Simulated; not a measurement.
**V_K-H in KF (Fm-3m): charge-transition levels and formation energies**

Charge states of V_K-H in KF (Fm-3m), set against the band edges. Model: a cell of 54 host atoms with 1 K taken out and 1 H put in.

Program: an electronic-structure code. Level of theory: place-levels on PBEsol runs: charge-transition levels and formation energies with image-charge correction and potential alignment at the atomic sites; PAW set soft_1. Results are calculated unless marked as measured.

**1. The structure**

The cell holds 54 atoms: 26 K, 27 F and 1 H. Its edges and angles: a = 11.262 Å, b = 11.262 Å, c = 11.262 Å, α = 60.0°, β = 60.0°, γ = 60.0°. It derives from KF (space group Fm-3m). Nearest the centre at fractional (0.667, 0.667, 0.333): H54 at 1.65 Å, F28 at 2.65 Å, F34 at 2.65 Å, F32 at 2.65 Å, F44 at 2.65 Å, F46 at 2.65 Å, F50 at 2.65 Å, K13 at 3.75 Å.

Screening for the image-charge correction: ε∞ = 2.02, ε0 = 6.21, from a response run on this crystal (DFPT, PBEsol) at that run's own cell.

The cell's shortest repeat is 11.3 Å.

**2. Charge states**

Levels follow from differences of total energies between charge states, each relaxed by itself.

Each atom starts 0.05 Å or so off its site in a random direction: a symmetric start keeps its symmetry, and would miss off-centre moves and Jahn–Teller distortions. Forces are taken at one point at (¼, ¼, ¼). The cell holds 1 electron fewer than the neutral one, with a uniform background that keeps it neutral on the whole. The electron count is odd, so at least one spin is unpaired; this run locks the moment at 1 μB.

The sampling was tested on the host first: at the k-points planned (1x1x1 shifted 0.25 0.25 0.25) its energy lies 0.000 eV an atom from the dense-mesh value, under the bound of 0.02 eV set for this test; that bounds the host's error, not the defect's.

One state's input; the others differ in charge, spin, start and seed, and in occupations where the table says so.

Input file qp1_M1.relax_smeared/input.yaml:

```yaml
crystal:
  lattice:
    - [0.0, 7.9632402, 7.9632402]
    - [7.9632402, 0.0, 7.9632402]
    - [7.9632402, 7.9632402, 0.0]
  atoms:
    - { symbol: K, position: [0.0, 0.0, 0.0] }
    - { symbol: F, position: [0.16666667, 0.16666667, 0.16666667] }
[... 6 atom lines left out ...]
    - { symbol: K, position: [0.0, 0.33333333, 0.33333333] }
[... 3 atom lines left out ...]
    - { symbol: K, position: [0.0, 0.66666667, 0.0] }
[... 1 atom line left out ...]
    - { symbol: K, position: [0.0, 0.66666667, 0.33333333] }
[... 5 atom lines left out ...]
    - { symbol: K, position: [0.33333333, 0.0, 0.33333333] }
[... 6 atom lines left out ...]
    - { symbol: F, position: [0.5, 0.5, 0.5] }
[... 3 atom lines left out ...]
    - { symbol: F, position: [0.5, 0.83333333, 0.16666667] }
    - { symbol: K, position: [0.33333333, 0.66666667, 0.33333333] }
    - { symbol: F, position: [0.5, 0.83333333, 0.5] }
    - { symbol: K, position: [0.33333333, 0.66666667, 0.66666667] }
[... 1 atom line left out ...]
    - { symbol: K, position: [0.66666667, 0.0, 0.0] }
[... 1 atom line left out ...]
    - { symbol: K, position: [0.66666667, 0.0, 0.33333333] }
    - { symbol: F, position: [0.83333333, 0.16666667, 0.5] }
[... 3 atom lines left out ...]
    - { symbol: F, position: [0.83333333, 0.5, 0.16666667] }
    - { symbol: K, position: [0.66666667, 0.33333333, 0.33333333] }
    - { symbol: F, position: [0.83333333, 0.5, 0.5] }
    - { symbol: K, position: [0.66666667, 0.33333333, 0.66666667] }
[... 1 atom line left out ...]
    - { symbol: K, position: [0.66666667, 0.66666667, 0.0] }
    - { symbol: F, position: [0.83333333, 0.83333333, 0.16666667] }
[... 1 atom line left out ...]
    - { symbol: K, position: [0.66666667, 0.66666667, 0.66666667] }
[... 1 atom line left out ...]
    - { symbol: H, position: [0.562789, 0.562789, 0.437211] }
  host:
    repeats: [3, 3, 3]
    atoms:
      - { symbol: K, position: [0.0, 0.0, 0.0] }
      - { symbol: F, position: [0.5, 0.5, 0.5] }
total_charge: 1
basis:
  ecutwfc: 420
  xc_grid: 2
hamiltonian:
  xc: pbesol
  pseudopotentials: { kind: paw, paw: { folder: soft_1 }, xc_functional: pbe }
kpoints:
  mp_grid: { grid: [1, 1, 1], shift: [0.25, 0.25, 0.25] }
magnetization:
  spin_polarized: true
  initial_magnetization: 1
  spin_locking: { lock_magnetization: hard }
scf:
  occupations: { method: fermi_dirac, width: 0.01 }
  max_iter: 80
output:
  forces: true
  charged_corrections:
    epsilon: 2.02
    static_epsilon: 6.21
    defect_position: [0.666667, 0.666667, 0.333333]
relax:
  f_tol: 0.02
  max_steps: 80
  random_displacement: { amplitude: 0.05, seed: 6780 }
checkpoint:
  write: "../qp1_M1.relax_smeared.run"
  compress: false
  write_wavefunctions: true
  write_every: 100000
```

On the command line:

```
> dft run input.yaml --threads 4 --pin off --max-ram 7536MiB --backend cpu --events-out ev --progress --plain --runs-dir out
```

Defect states can disperse in a cell of this size, so the energy is taken again at a 2×2×2 shifted mesh, on the relaxed structure.

The run of this state that the levels use, under PBEsol:

Input file qp1_M1.point/input.yaml:

```yaml
crystal:
  checkpoint: "../qp1_M1.relax_smeared.run"
  host: checkpoint
total_charge: 1
basis:
  ecutwfc: 420
  xc_grid: 2
hamiltonian:
  xc: pbesol
  pseudopotentials: { kind: paw, paw: { folder: soft_1 }, xc_functional: pbe }
kpoints:
  mp_grid: { grid: [2, 2, 2], shift: [0.5, 0.5, 0.5] }
magnetization:
  spin_polarized: true
  initial_magnetization: 1
  spin_locking: { lock_magnetization: hard }
scf:
  occupations: { method: fermi_dirac, width: 0.01 }
  max_iter: 80
output:
  forces: true
  eigenvalues: true
  charged_corrections:
    epsilon: 2.02
    static_epsilon: 6.21
    defect_position: [0.666667, 0.666667, 0.333333]
  eigenstates: { localisation: true }
  populations: true
  efg: {}
checkpoint:
  read: "../qp1_M1.relax_smeared.run"
  write: "../qp1_M1.point.run"
  compress: false
  write_wavefunctions: false
  write_every: 100000
```

Relaxations under PBEsol at one point at (¼, ¼, ¼); times on 4 threads of Arm Neoverse V1, shared host:

| charge | moment (μB) | occupations | outcome | steps | largest displacement against the far atoms (Å) | time |
| --- | --- | --- | --- | --- | --- | --- |
| 0 | 0 | fixed | converged | 19 | 1.24 | 3.3 min |
| 0 | 2 | fixed | not converged | 1 | - | 4.1 min |
| 0 | 2 | fermi-dirac | converged | 12 | 1.66 | 11 min |
| +1 | 1 | fixed | not converged | 6 | - | 12 min |
| +1 | 1 | fermi-dirac | converged | 18 | 1.25 | 18 min |

Single points under PBEsol at a 2×2×2 shifted mesh; times on 4 threads of Arm Neoverse V1, shared host:

| charge | moment (μB) | occupations | outcome | time |
| --- | --- | --- | --- | --- |
| 0 | 0 | fermi-dirac | converged | 77 s |
| 0 | 2 | fermi-dirac | converged | 5.5 min |
| +1 | 1 | fermi-dirac | converged | 5.4 min |

Distances (Å) from the ideal centre to the nearest atoms after relaxation with PBEsol:

| charge | moment (μB) | 1. | 2. | 3. | 4. | 5. | 6. |
| --- | --- | --- | --- | --- | --- | --- | --- |
| 0 | 0 | H 1.56 | F 2.03 | F 2.04 | F 2.85 | F 2.89 | F 2.89 |
| 0 | 2 | H 0.03 | F 2.82 | F 2.85 | F 2.85 | F 2.86 | F 2.86 |
| +1 | 1 | H 1.54 | F 2.01 | F 2.03 | F 2.85 | F 2.88 | F 2.89 |

**3. place-levels, PBEsol**

A charged cell interacts with its images and the background, and its potential has another zero than the host's. place-levels removes the first by a point-charge model, screened by the static dielectric constant since the ions have relaxed around the charge, and the second by comparing potentials at atoms far from the defect.

The host is a run of the defect-free crystal in the same cutoffs, grids and k-points, so that basis and sampling errors cancel in part in the differences. Its band edges come from a run of the primitive cell that searches the zone for them. Chemical potentials are energies per atom of K (bcc) and H (H2 molecule), run with the same functional and cutoff.

Input file levels.point.yaml:

```yaml
host:
  run: host.point.run
  levels_from: { run: edges.point.run }
states: [q0.point.run, q0_M2.point.run, qp1_M1.point.run]
geometry_from:
  q0.point.run: q0.relax.run
  q0_M2.point.run: q0_M2.relax_smeared.run
  qp1_M1.point.run: qp1_M1.relax_smeared.run
chemical_potentials:
  K:
    energy: -1516.030681
    dataset: <sha256 of the dataset>
  H:
    energy: -15.609228
    dataset: "<sha256 of the dataset>"
epsilon: 2.02
static_epsilon: 6.21
vertical:
  - { from: qp1_M1.point.run, to: qp1_M1.point_neutral.run }
```

On the command line:

```
> dft place-levels levels.point.yaml -- --threads 4 --pin off --max-ram 7536MiB
```

Numbers of over 12 decimals in the logs are rounded to 6 here.

The log of the run:

```text
[... repeated set-up lines and file paths are left out, and long positions are rounded to six places ...]
(+1/0) 0.000 eV above the valence edge (-0.135 eV without the band-filling correction), 6.145 eV under the conduction edge
formation energy of charge +1: +2.628 eV with the Fermi level at the valence edge
formation energy of charge 0: +2.628 eV with the Fermi level at the valence edge
vertical +1 to 0: no energy, since no alignment is typed
  the change from vertical[0].from (qp1_M1.point.run) to vertical[0].to (qp1_M1.point_neutral.run): by its potential at epsilon 2.02 it stands at 0.855 0.667 0.144, with an rms radius of about 5.0 Å (2.6 3.4 2.6 Å across the planes of the cell's vectors); [...]
  edges by pbesol of host.levels_from (edges.point.run), its mesh sampled to repeats of 33.79 Å (the valence edge +0.026 eV and the conduction edge -0.203 eV from those of the host's own run), gap 6.145 eV; the host is sampled to repeats of 22.52 Å
  the defect's cells are sampled to repeats of 22.52 Å, like sampling
  charge +1: -61114.2795 eV with its correction of -0.051 eV, at epsilon 6.21, aligned at sites: -0.3850 eV, mean over 21 atomic sites at or beyond 5.63 Å from the defect at [0.6667, 0.6667, 0.3333], with -0.000000 for the charge's moments and without [...]
  states[2] (qp1_M1.point.run): levels filled in part (TS 0.021 eV): its energy is of no whole electron's
  charge 0: +0.000 eV for its dipole among its images, +0.027 omitted
  charge 0: states[1] (q0_M2.point.run) stands 5.602 eV higher, with a moment of 2.00 μB against 0.00
  states[1] (q0_M2.point.run): levels filled in part (TS 0.020 eV): its energy is of no whole electron's
  of states[2] (qp1_M1.point.run): it parts from the run at its places by a charge that spreads by about 3.4 Å along one vector (1.6 Å or more is wide), by its potential at epsilon 2.02, taken for that of held ions (one typed too small widens it), where the [...]
  of states[0] (q0.point.run): its alignment with the host at atomic sites is doubtful: the cell is too small to show whether the defect's potential has decayed: take a larger one
  of states[1] (q0_M2.point.run): its alignment with the host at atomic sites is doubtful: the cell is too small to show whether the defect's potential has decayed: take a larger one; [...]
  vertical[0].from (qp1_M1.point.run): levels filled in part (TS 0.021 eV): its energy is of no whole electron's
  of vertical[0].from (qp1_M1.point.run): it parts from the run at its places by a charge that spreads by about 3.4 Å along one vector (1.6 Å or more is wide), by its potential at epsilon 2.02, taken for that of held ions (one typed too small widens it), [...]
```

Elapsed: 0.33 s, on 4 threads of Arm Neoverse V1, shared host.

Under PBEsol the gap is 6.15 eV, (+1/0) 0.00 (with band filling) eV.

Levels between the charges placed, in eV above the valence top:

|  | gap (eV) | (+1/0) |
| --- | --- | --- |
| PBEsol | 6.15 | 0.00 |

Corrections by state:

| charge | moment (μB) | image terms and alignment (eV) | band filling (eV) | ε used | over the lowest of its charge, as the program ranks them, band filling apart (eV) |
| --- | --- | --- | --- | --- | --- |
| +1 | 1.0 | -0.051 | -0.135 | 6.21 | 0.000 |
| 0 | 0.0 | 0.000 | - | - | 0.000 |
| 0 | 2.0 | 0.000 | - | - | 5.602 |

The charged structures listed were also run neutral, and place-levels reads from each pair, by the potential or the spins, how wide the charge is by which they differ; that can be the carrier of either run.

| charge | rms radius (Å) | spread where it is widest against the cell (Å) | wide from (Å) | reading |
| --- | --- | --- | --- | --- |
| +1 | 5.0 | 3.43 | 1.59 | wide |

The neutral runs of these pairs need not share the spin of the lowest neutral state, and very wide values only mean spread over the cell.

From the program's caveats on the states, each cut to its opening words:

- charge +1 (1 μB): it parts from the run at its places by a charge that spreads by about 3.4 Å along one vector (1.6 Å or more is wide), by its potential at epsilon 2.02, taken [...]
- charge +1 (1 μB): a band-filling correction moves a carrier to the host's band edge, which changes its energy by -0.135 eV
- charge +1 (1 μB), 0, 0 (2 μB): its alignment with the host at atomic sites is doubtful: the cell is too small to show whether the defect's potential has decayed: take a larger one
- charge 0 (2 μB): its moments are held at its close (magnetization.spin_locking), by a field of 0.621 eV a Bohr magneton, and its energy and levels are of the state that this [...]

The host's formation energy from the elements is -2.715 eV per atom; it sets how far the chemical potentials can move.

Formation energies (eV), F-rich (Δμ(F) = 0.00 eV, Δμ(K) = -5.43 eV, Δμ(H) = 0.00 eV):

| charge | Fermi level at the valence top | at the conduction bottom |
| --- | --- | --- |
| +1 | -2.80 | 3.34 |
| 0 | -2.80 | -2.80 |

Formation energies (eV), K-rich (Δμ(K) = 0.00 eV, Δμ(F) = -5.43 eV, Δμ(H) = 0.00 eV):

| charge | Fermi level at the valence top | at the conduction bottom |
| --- | --- | --- |
| +1 | 2.63 | 8.77 |
| 0 | 2.63 | 2.63 |

**4. Levels against the band edges, r2SCAN**

r2SCAN on the same structure is run to see how far the result rests on the functional, though not on the errors that semilocal functionals share; the sampling changes too, to one point at (¼, ¼, ¼), so differences hold both changes.

Input file qp1_M1.r2scan/input.yaml:

```yaml
crystal:
  checkpoint: "../qp1_M1.relax_smeared.run"
  host: checkpoint
total_charge: 1
basis:
  ecutwfc: 500
  xc_grid: 2
hamiltonian:
  xc: r2scan
  pseudopotentials: { kind: paw, paw: { folder: soft_1 } }
kpoints:
  mp_grid: { grid: [1, 1, 1], shift: [0.25, 0.25, 0.25] }
magnetization:
  spin_polarized: true
  initial_magnetization: 1
  spin_locking: { lock_magnetization: hard }
scf:
  occupations: { method: fermi_dirac, width: 0.01 }
  max_iter: 80
output:
  forces: true
  eigenvalues: true
  charged_corrections:
    epsilon: 2.02
    static_epsilon: 6.21
    defect_position: [0.666667, 0.666667, 0.333333]
  eigenstates: { localisation: true }
  populations: true
  efg: {}
checkpoint:
  write: "../qp1_M1.r2scan.run"
  compress: false
  write_wavefunctions: false
  write_every: 100000
```

The job ended after 2.9 min (4 threads; peak memory 4 GiB).

Input file levels.r2scan.yaml:

```yaml
host:
  run: host.r2scan.run
states: [q0.r2scan.run, q0_M2.r2scan.run, qp1_M1.r2scan.run]
geometry_from:
  q0.r2scan.run: q0.relax.run
  q0_M2.r2scan.run: q0_M2.relax_smeared.run
  qp1_M1.r2scan.run: qp1_M1.relax_smeared.run
chemical_potentials:
  K:
    energy: -1542.48138
    dataset: <sha256 of the dataset>
  H:
    energy: -15.945394
    dataset: "<sha256 of the dataset>"
```

On the command line:

```
> dft place-levels levels.r2scan.yaml -- --threads 4 --pin off --max-ram 7536MiB
```

The log of the run:

```text
[...]
formation energy of charge +1: +3.230 eV with the Fermi level at the valence edge
formation energy of charge 0: +3.230 eV with the Fermi level at the valence edge
  edges by r2scan, gap 6.940 eV; the host is sampled to repeats of 11.26 Å
[... the lines on each state left out ...]
```

Wall time 0.2 s (4 threads).

Under r2SCAN the gap is 6.94 eV, (+1/0) 0.00 (with band filling) eV; the stage before (PBEsol, at other k-points) gave a gap of 6.15 eV and levels within 0.00 eV of these.

**5. Cost and result**

Levels between neighbouring charges, in eV above each run's own valence top:

|  | gap (eV) | (+1/0) | CPU time a state at this stage (restarts are quicker than cold starts) |
| --- | --- | --- | --- |
| PBEsol, 2×2×2 shifted mesh | 6.15 | 0.00 | 15 min |
| r2SCAN on PBEsol structures, (¼, ¼, ¼) | 6.94 | 0.00 | 10 min |

**6. Outcome**

```json
{
  "gap of the host": "6.15 eV (PBEsol)",
  "level (plus 1/0)": "0.00 eV above the valence top (-0.13 eV above the valence top without the band-filling term)",
  "lowest of the charges placed, just above the valence top (0.02 eV)": "0",
  "lowest of the charges placed, just below the conduction bottom (0.02 eV)": "0",
  "lowest formation energy at mid-gap of the charges run, F-rich": "-2.80 eV",
  "lowest formation energy at mid-gap of the charges run, K-rich": "2.63 eV"
}
```

What this shows: Of the charges placed (0 and +1), 0 is the lowest from 0.02 eV above the valence top to 0.02 eV below the conduction bottom, a gap of 6.15 eV. Charges below 0 were not placed, so these runs say nothing of levels that involve them. States placed: +1 at 1 μB; 0 at 0 μB and 2 μB. Other spin states or structures, where not listed, weren't placed. The program finds carriers beyond a band edge of the host and adds a band-filling term at charge +1 (-0.13 eV); steps to such a charge show no bound level, and a defect level inside a band would be read the same way. H is taken at its element; compounds, which aren't counted here, bound the chemical potentials and would shift these formation energies. The lowest formation energy (F-rich) is negative across the gap, so the defect would form by itself: these chemical potentials lie beyond what competing compounds allow, or the host is unstable against it. The program doubts the alignment of potentials for at least one state, a sign that the cell is small. Limits: PBEsol makes the gap too small and tends to spread out bound carriers; where a gas molecule sets a chemical potential or the host's formation energy, its binding is uncorrected.

[Logs are printed without paths, hosts, clocks, repeated set-up lines and the standing remarks that a program may print on its own settings, such as how far it seeks lower states.]

[Hosts, paths, dates, database ids (printed as entryN), source tags and the programs' standing remarks are cut or masked in the printed files.]

[Where a table of states has a column of steps, it counts the stored structures, which are thinned; the runs took as many ionic steps or more.]

[A defect's name tells the site on which it was built; relaxed atoms can leave that site.]

[For some hosts the program warned that the k-mesh of the response run may be too coarse for force constants and the static dielectric constant; such warnings are not shown here.]
